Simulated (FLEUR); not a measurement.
# FeBiO3: which magnetic order is lowest

A self-consistent run ends on one state, which hangs on the start. Several orders of FeBiO3 are started in FLEUR and their energies compared.

Main program and level: FLEUR MaX-R8.1; PBE with U = 4.5 eV on Fe d; all-electron FLAPW, Dirac cores, scalar-relativistic bands.

This is a report of a sequence of runs, with most program output left out.

### Step 1. The starting structure

Symmetry: R3c, No. 161, trigonal system. The conventional cell has a = 5.588 Å, b = 5.588 Å, c = 13.867 Å, α = 90.00°, β = 90.00°, γ = 120.00°. Fe has 6 O at 1.94 to 2.12 Å nearest. Bi has 6 O at 2.31 to 2.52 Å nearest. O has 2 Fe at 1.94 to 2.12 Å and 2 Bi at 2.31 to 2.52 Å nearest. Farther neighbours and most contacts between anions are not listed.

Structure file:

```cif
data_structure
_symmetry_space_group_name_H-M 'P 1'
_symmetry_Int_Tables_number 1
_cell_length_a 5.6368
_cell_length_b 5.6368
_cell_length_c 5.6368
_cell_angle_alpha 59.424
_cell_angle_beta 59.424
_cell_angle_gamma 59.424
_cell_volume 124.98
loop_
_atom_site_label
_atom_site_type_symbol
_atom_site_fract_x
_atom_site_fract_y
_atom_site_fract_z
_atom_site_occupancy
Fe1 Fe 0.22120 0.22120 0.22120 1
Fe2 Fe 0.72120 0.72120 0.72120 1
Bi3 Bi 0.00000 0.00000 0.00000 1
Bi4 Bi 0.50000 0.50000 0.50000 1
O5 O 0.39730 0.52330 0.94230 1
O6 O 0.94230 0.39730 0.52330 1
O7 O 0.52330 0.94230 0.39730 1
O8 O 0.44230 0.02330 0.89730 1
O9 O 0.02330 0.89730 0.44230 1
O10 O 0.89730 0.44230 0.02330 1
```

### Step 2. Order 1, typed as ferro ++

The parallel start comes first: it shows whether parallel moments hold. The U counters the self-interaction that shrinks the moments of a localised shell.

inpgen writes inp.xml from crystal.txt; cutoffs, mixing, functional, smearing and local orbitals are then set in the file. The k list default-1 (kpts.xml, not shown) is a Γ-centred 6×6×6 mesh; where the ranks do not divide the number of points, some are split in two of half the weight.

inp.xml reads:

```
<?xml version="1.0" encoding="UTF-8" standalone="no"?>
<fleurInput fleurInputVersion="0.39">
   <comment>
      FeBiO3
   </comment>
   <calculationSetup>
      <cutoffs Kmax="4.4" Gmax="13.2" GmaxXC="13.2" numbands="0"/>
      <scfLoop itmax="120" minDistance="0.0001" maxIterBroyd="15" imix="Anderson" alpha="0.05" precondParam="0.0" spinf="2.0" sdNocoIR="T"/>
      <coreElectrons ctail="T" frcor="F" kcrel="0" coretail_lmax="0"/>
      <xcFunctional name="pbe" relativisticCorrections="F"/>
      <magnetism jspins="2"/>
      <soc l_soc="F" theta="0.0" phi="0.0" spav="F"/>
      <expertModes spex="0" secvar="F"/>
      <geometryOptimization l_f="F" forcealpha="1.0" forcemix="BFGS" epsdisp="0.00001" epsforce="0.00001"/>
      <ldaU l_linMix="F" mixParam="0.05" spinf="1.0"/>
   </calculationSetup>
   <cell>
      <bzIntegration valenceElectrons="98.0" mode="hist" fermiSmearingEnergy="0.00183747">
         <kPointListSelection listName="default-1"/>
         <xi:include xmlns:xi="http://www.w3.org/2001/XInclude" href="kpts.xml"> </xi:include>
      </bzIntegration>
      <xi:include xmlns:xi="http://www.w3.org/2001/XInclude" href="sym.xml"> </xi:include>
      <bulkLattice scale="1.0">
         <bravaisMatrix>
            <row-1>    5.2795168469074802     3.0481304728061547     8.7349440565275120</row-1>
            <row-2>   -5.2795168469074802     3.0481304728061547     8.7349440565275120</row-2>
            <row-3>    0.0000000000000000    -6.0962609454800285     8.7349440565842045</row-3>
         </bravaisMatrix>
      </bulkLattice>
   </cell>
   <atomSpecies>
      <species name="Iron (Fe) 4.001" element="Fe" atomicNumber="26">
         <mtSphere radius="2.28" gridPoints="753" logIncrement="0.016"/>
         <atomicCutoffs lmax="8" lnonsphr="6"/>
         <electronConfig flipSpins="F">
            <coreConfig>(1s1/2) (2s1/2) (2p1/2) (2p3/2)</coreConfig>
            <valenceConfig>(3s1/2) (3p1/2) (3p3/2) (4s1/2) (3d3/2) (3d5/2)</valenceConfig>
            <stateOccupation state="(3d3/2)" spinUp="2.0" spinDown="0.4"/>
            <stateOccupation state="(3d5/2)" spinUp="3.0" spinDown="0.6"/>
         </electronConfig>
         <energyParameters s="4" p="4" d="3" f="4"/>
         <ldaU l="2" U="4.5" J="0.0" l_amf="F"/>
         <lo type="SCLO" l="0" n="3" eDeriv="0"/>
         <lo type="SCLO" l="1" n="3" eDeriv="0"/>
      </species>
      <species name="Bismuth (Bi)" element="Bi" atomicNumber="83">
         <mtSphere radius="2.8" gridPoints="925" logIncrement="0.015"/>
         <atomicCutoffs lmax="10" lnonsphr="8"/>
         <electronConfig flipSpins="F">
            <coreConfig>(1s1/2) (2s1/2) (2p1/2) (2p3/2) (3s1/2) (3p1/2) (3p3/2) (4s1/2) (3d3/2) (3d5/2) (4p1/2) (4p3/2) (5s1/2) (4d3/2) (4d5/2) (5p1/2) (5p3/2) (4f5/2) (4f7/2)</coreConfig>
            <valenceConfig>(6s1/2) (5d3/2) (5d5/2) (6p1/2) (6p3/2)</valenceConfig>
            <stateOccupation state="(6p1/2)" spinUp="0.500000" spinDown="0.500000"/>
            <stateOccupation state="(6p3/2)" spinUp="1.000000" spinDown="1.000000"/>
         </electronConfig>
         <energyParameters s="6" p="6" d="6" f="5"/>
         <lo type="SCLO" l="2" n="5" eDeriv="0"/>
      </species>
      <species name="Oxygen (O)" element="O" atomicNumber="8">
         <mtSphere radius="1.29" gridPoints="427" logIncrement="0.024"/>
         <atomicCutoffs lmax="6" lnonsphr="4"/>
         <electronConfig flipSpins="F">
            <coreConfig>(1s1/2)</coreConfig>
            <valenceConfig>(2s1/2) (2p1/2) (2p3/2)</valenceConfig>
            <stateOccupation state="(2p1/2)" spinUp="0.666667" spinDown="0.666667"/>
            <stateOccupation state="(2p3/2)" spinUp="1.333333" spinDown="1.333333"/>
         </electronConfig>
         <energyParameters s="2" p="2" d="3" f="4"/>
      </species>
   </atomSpecies>
   <atomGroups>
      <atomGroup species="Iron (Fe) 4.001">
         <relPos label="                   1">.2212000000 .2212000000 .2212000000</relPos>
         <relPos label="                   2">-.2788000000 -.2788000000 -.2788000000</relPos>
         <force calculate="T" relaxXYZ="TTT"/>
      </atomGroup>
      <atomGroup species="Bismuth (Bi)">
         <relPos label="                   3">.0000000000 .0000000000 .0000000000</relPos>
         <relPos label="                   4">1.000/2.000 1.000/2.000 1.000/2.000</relPos>
         <force calculate="T" relaxXYZ="TTT"/>
      </atomGroup>
      <atomGroup species="Oxygen (O)">
         <relPos label="                   5">.3973000000 -.4767000000 -.0577000000</relPos>
         <relPos label="                   6">-.0577000000 .3973000000 -.4767000000</relPos>
         <relPos label="                   7">-.4767000000 -.0577000000 .3973000000</relPos>
         <relPos label="                   8">.4423000000 .0233000000 -.1027000000</relPos>
         <relPos label="                   9">.0233000000 -.1027000000 .4423000000</relPos>
         <relPos label="                  10">-.1027000000 .4423000000 .0233000000</relPos>
         <force calculate="T" relaxXYZ="TTT"/>
      </atomGroup>
   </atomGroups>
   <output dos="F" band="F" slice="F">
      <bandDOS minEnergy="-.5*Htr" maxEnergy="0.5*Htr" sigma="0.015" storeEVData="T"/>
      <plotting iplot="0" polar="F">
         <plot TwoD="T" vec1="  1.0  0.0  0.0" vec2="  0.0  1.0  0.0" vec3="  0.0  0.0  1.0" zero="  0.0  0.0  0.0" file="plot"/>
      </plotting>
      <moessbauerParams electricFieldGradient="F" isomerShift="F" coreHyperfine="F" valenceHyperfine="F"/>
   </output>
</fleurInput>
```

crystal.txt reads:

```
FeBiO3
&input film=F cartesian=F /
2.79380000000  1.61300118209  4.62233333329
-2.79380000000  1.61300118209  4.62233333329
0.00000000000  -3.22600236411  4.62233333332
1.8897261246
1.0 1.0 1.0

10
26 0.22120000000  0.22120000000  0.22120000000 : 4.001
26 0.72120000000  0.72120000000  0.72120000000 : 4.001
83 0.00000000000  0.00000000000  0.00000000000
83 0.50000000000  0.50000000000  0.50000000000
8 0.39730000000  0.52330000000  0.94230000000
8 0.94230000000  0.39730000000  0.52330000000
8 0.52330000000  0.94230000000  0.39730000000
8 0.44230000000  0.02330000000  0.89730000000
8 0.02330000000  0.89730000000  0.44230000000
8 0.89730000000  0.44230000000  0.02330000000

&kpt div1=6 div2=6 div3=6 gamma=T /
```

Run with:

```sh
$ OMP_NUM_THREADS=1 inpgen -f crystal.txt > inpgen.log  # inp.xml is then edited as shown
$ OMP_NUM_THREADS=1 mpirun -n 8 fleur_MPI > fleur.log
```

Wall time 6.3 min (8 MPI ranks of Arm Neoverse V2, shared host); peak memory 1.3 GiB; 51 min of CPU time.

Spin moment in the muffin-tin sphere by atom:

```
atom  spin moment in the muffin-tin sphere (μB)
 Fe1                                       4.29
 Fe2                                       4.29
 Bi3                                       0.02
 Bi4                                       0.02
  O5                                       0.16
  O6                                       0.16
  O7                                       0.16
  O8                                       0.16
  O9                                       0.16
 O10                                       0.16
```

This step gave:

```
free energy                                                       : -1256077.4985 eV
program's band gap on this mesh (in a metal only a level spacing) : 1.486 eV
magnetization                                                     : 10 μB
final state                                                       : ferromagnetic
```

After 21 cycles the largest moment stands at 4.29 μB.

### Step 3. Start 2: antiferro +-

Reversing part of the moments tests the sign of the couplings between them.

inp.xml: that of step 2 with these lines changed.

```diff
@@ -45,2 +45,16 @@
       </species>
+      <species name="Iron (Fe) -4.001" element="Fe" atomicNumber="26">
+         <mtSphere radius="2.28" gridPoints="753" logIncrement="0.016"/>
+         <atomicCutoffs lmax="8" lnonsphr="6"/>
+         <electronConfig flipSpins="F">
+            <coreConfig>(1s1/2) (2s1/2) (2p1/2) (2p3/2)</coreConfig>
+            <valenceConfig>(3s1/2) (3p1/2) (3p3/2) (4s1/2) (3d3/2) (3d5/2)</valenceConfig>
+            <stateOccupation state="(3d3/2)" spinUp="0.4" spinDown="2.0"/>
+            <stateOccupation state="(3d5/2)" spinUp="0.6" spinDown="3.0"/>
+         </electronConfig>
+         <energyParameters s="4" p="4" d="3" f="4"/>
+         <ldaU l="2" U="4.5" J="0.0" l_amf="F"/>
+         <lo type="SCLO" l="0" n="3" eDeriv="0"/>
+         <lo type="SCLO" l="1" n="3" eDeriv="0"/>
+      </species>
       <species name="Bismuth (Bi)" element="Bi" atomicNumber="83">
@@ -72,2 +86,5 @@
          <relPos label="                   1">.2212000000 .2212000000 .2212000000</relPos>
+         <force calculate="T" relaxXYZ="TTT"/>
+      </atomGroup>
+      <atomGroup species="Iron (Fe) -4.001">
          <relPos label="                   2">-.2788000000 -.2788000000 -.2788000000</relPos>
@@ -77,2 +94,5 @@
          <relPos label="                   3">.0000000000 .0000000000 .0000000000</relPos>
+         <force calculate="T" relaxXYZ="TTT"/>
+      </atomGroup>
+      <atomGroup species="Bismuth (Bi)">
          <relPos label="                   4">1.000/2.000 1.000/2.000 1.000/2.000</relPos>
@@ -84,2 +104,5 @@
          <relPos label="                   7">-.4767000000 -.0577000000 .3973000000</relPos>
+         <force calculate="T" relaxXYZ="TTT"/>
+      </atomGroup>
+      <atomGroup species="Oxygen (O)">
          <relPos label="                   8">.4423000000 .0233000000 -.1027000000</relPos>
```

crystal.txt: that of step 2 with these lines changed.

```diff
@@ -10,3 +10,3 @@
 26 0.22120000000  0.22120000000  0.22120000000 : 4.001
-26 0.72120000000  0.72120000000  0.72120000000 : 4.001
+26 0.72120000000  0.72120000000  0.72120000000 : -4.001
 83 0.00000000000  0.00000000000  0.00000000000
```

The job ended after 9.3 min (8 MPI ranks; peak memory 1.7 GiB; 75 min of CPU time).

Spin moment in the muffin-tin sphere by atom:

```
atom  spin moment in the muffin-tin sphere (μB)
 Fe1                                       4.15
 Fe2                                      -4.15
 Bi3                                      -0.01
 Bi4                                       0.01
  O5                                       0.04
  O6                                       0.04
  O7                                       0.04
  O8                                      -0.04
  O9                                      -0.04
 O10                                      -0.04
```

Read from the output:

```
free energy                                                       : -1256077.9653 eV
program's band gap on this mesh (in a metal only a level spacing) : 2.478 eV
magnetization                                                     : 0 μB
final state                                                       : antiferromagnetic
```

It lies 233 meV a seeded atom under the first start, and its largest moment is 4.15 μB against 4.29 μB.

### Step 4. Start 3: no spin polarisation

A spinless run shows what the cell costs with no moments; under a U that can hold a penalty on part-filled orbitals beside the lost exchange.

inp.xml: that of step 3 with these lines changed.

```diff
@@ -10,3 +10,3 @@
       <xcFunctional name="pbe" relativisticCorrections="F"/>
-      <magnetism jspins="2"/>
+      <magnetism jspins="1"/>
       <soc l_soc="F" theta="0.0" phi="0.0" spav="F"/>
@@ -31,3 +31,3 @@
    <atomSpecies>
-      <species name="Iron (Fe) 4.001" element="Fe" atomicNumber="26">
+      <species name="Iron (Fe)" element="Fe" atomicNumber="26">
          <mtSphere radius="2.28" gridPoints="753" logIncrement="0.016"/>
@@ -37,18 +37,4 @@
             <valenceConfig>(3s1/2) (3p1/2) (3p3/2) (4s1/2) (3d3/2) (3d5/2)</valenceConfig>
-            <stateOccupation state="(3d3/2)" spinUp="2.0" spinDown="0.4"/>
-            <stateOccupation state="(3d5/2)" spinUp="3.0" spinDown="0.6"/>
-         </electronConfig>
-         <energyParameters s="4" p="4" d="3" f="4"/>
-         <ldaU l="2" U="4.5" J="0.0" l_amf="F"/>
-         <lo type="SCLO" l="0" n="3" eDeriv="0"/>
-         <lo type="SCLO" l="1" n="3" eDeriv="0"/>
-      </species>
-      <species name="Iron (Fe) -4.001" element="Fe" atomicNumber="26">
-         <mtSphere radius="2.28" gridPoints="753" logIncrement="0.016"/>
-         <atomicCutoffs lmax="8" lnonsphr="6"/>
-         <electronConfig flipSpins="F">
-            <coreConfig>(1s1/2) (2s1/2) (2p1/2) (2p3/2)</coreConfig>
-            <valenceConfig>(3s1/2) (3p1/2) (3p3/2) (4s1/2) (3d3/2) (3d5/2)</valenceConfig>
-            <stateOccupation state="(3d3/2)" spinUp="0.4" spinDown="2.0"/>
-            <stateOccupation state="(3d5/2)" spinUp="0.6" spinDown="3.0"/>
+            <stateOccupation state="(3d3/2)" spinUp="1.200000" spinDown="1.200000"/>
+            <stateOccupation state="(3d5/2)" spinUp="1.800000" spinDown="1.800000"/>
          </electronConfig>
@@ -84,7 +70,4 @@
    <atomGroups>
-      <atomGroup species="Iron (Fe) 4.001">
+      <atomGroup species="Iron (Fe)">
          <relPos label="                   1">.2212000000 .2212000000 .2212000000</relPos>
-         <force calculate="T" relaxXYZ="TTT"/>
-      </atomGroup>
-      <atomGroup species="Iron (Fe) -4.001">
          <relPos label="                   2">-.2788000000 -.2788000000 -.2788000000</relPos>
@@ -94,5 +77,2 @@
          <relPos label="                   3">.0000000000 .0000000000 .0000000000</relPos>
-         <force calculate="T" relaxXYZ="TTT"/>
-      </atomGroup>
-      <atomGroup species="Bismuth (Bi)">
          <relPos label="                   4">1.000/2.000 1.000/2.000 1.000/2.000</relPos>
@@ -104,5 +84,2 @@
          <relPos label="                   7">-.4767000000 -.0577000000 .3973000000</relPos>
-         <force calculate="T" relaxXYZ="TTT"/>
-      </atomGroup>
-      <atomGroup species="Oxygen (O)">
          <relPos label="                   8">.4423000000 .0233000000 -.1027000000</relPos>
```

crystal.txt: that of step 3 with these lines changed.

```diff
@@ -9,4 +9,4 @@
 10
-26 0.22120000000  0.22120000000  0.22120000000 : 4.001
-26 0.72120000000  0.72120000000  0.72120000000 : -4.001
+26 0.22120000000  0.22120000000  0.22120000000
+26 0.72120000000  0.72120000000  0.72120000000
 83 0.00000000000  0.00000000000  0.00000000000
```

Run time: 6.2 min. Hardware: 8 MPI ranks; peak memory 1.1 GiB; 49 min of CPU time.

This step gave:

- free energy: -1256072.5810 eV
- program's band gap on this mesh (in a metal only a level spacing): 0.006147 eV
- final state: non-magnetic (no spin polarisation)

It lies 2459 meV a seeded atom over the first start.

### Step 5. Ranking

Free energies are divided by the number of seeded atoms.

Orders:

```
               start        final state  typed order kept  energy over the lowest (meV a seeded atom)  largest sphere moment (μB)  net moment (μB a primitive cell)  mesh matched  CPU time (s)
            ferro ++      ferromagnetic               yes                                       233.4                       4.285                                10           yes          3042
        antiferro +-  antiferromagnetic               yes                                           0                        4.15                                 0           yes          4472
no spin polarisation       non-magnetic                 -                                        2692                           0                                 0           yes          2965
```

### Step 6. Results

| Quantity | Value |
| --- | --- |
| lowest state found | antiferromagnetic (typed antiferro +-) |
| largest site spin moment | 4.15 μB |
| next finished state | ferromagnetic, 233 meV a seeded atom higher |
| spinless run over the lowest (under a U no clean measure of the moments) | 2692 meV a seeded atom |

**Reading.** The lowest state found is antiferromagnetic, reached from the start antiferro +-, with moments up to 4.15 μB. The next finished state costs 233 meV a seeded atom. Under a U a spinless run can be left with part-filled orbitals, which the U penalises, or fall into a low-spin state, so its energy is no clean measure of what the moments gain. Only 3 starts were tried; other patterns of signs, canted and longer-period orders were not.

[Logs and program files are shortened in this print: banners, set-up blocks, solver, clock and traceback lines can be left out without a mark of their own.]

[Logs are printed without paths, hosts, clocks, repeated set-up lines and the standing remarks that a program may print on its own settings, such as how far it seeks lower states.]

[Hosts, paths, dates, database ids (printed as entryN), source tags and the programs' standing remarks are cut or masked in the printed files.]

[Where a cell is said to come from a database of computed structures, the database is the Materials Project.]
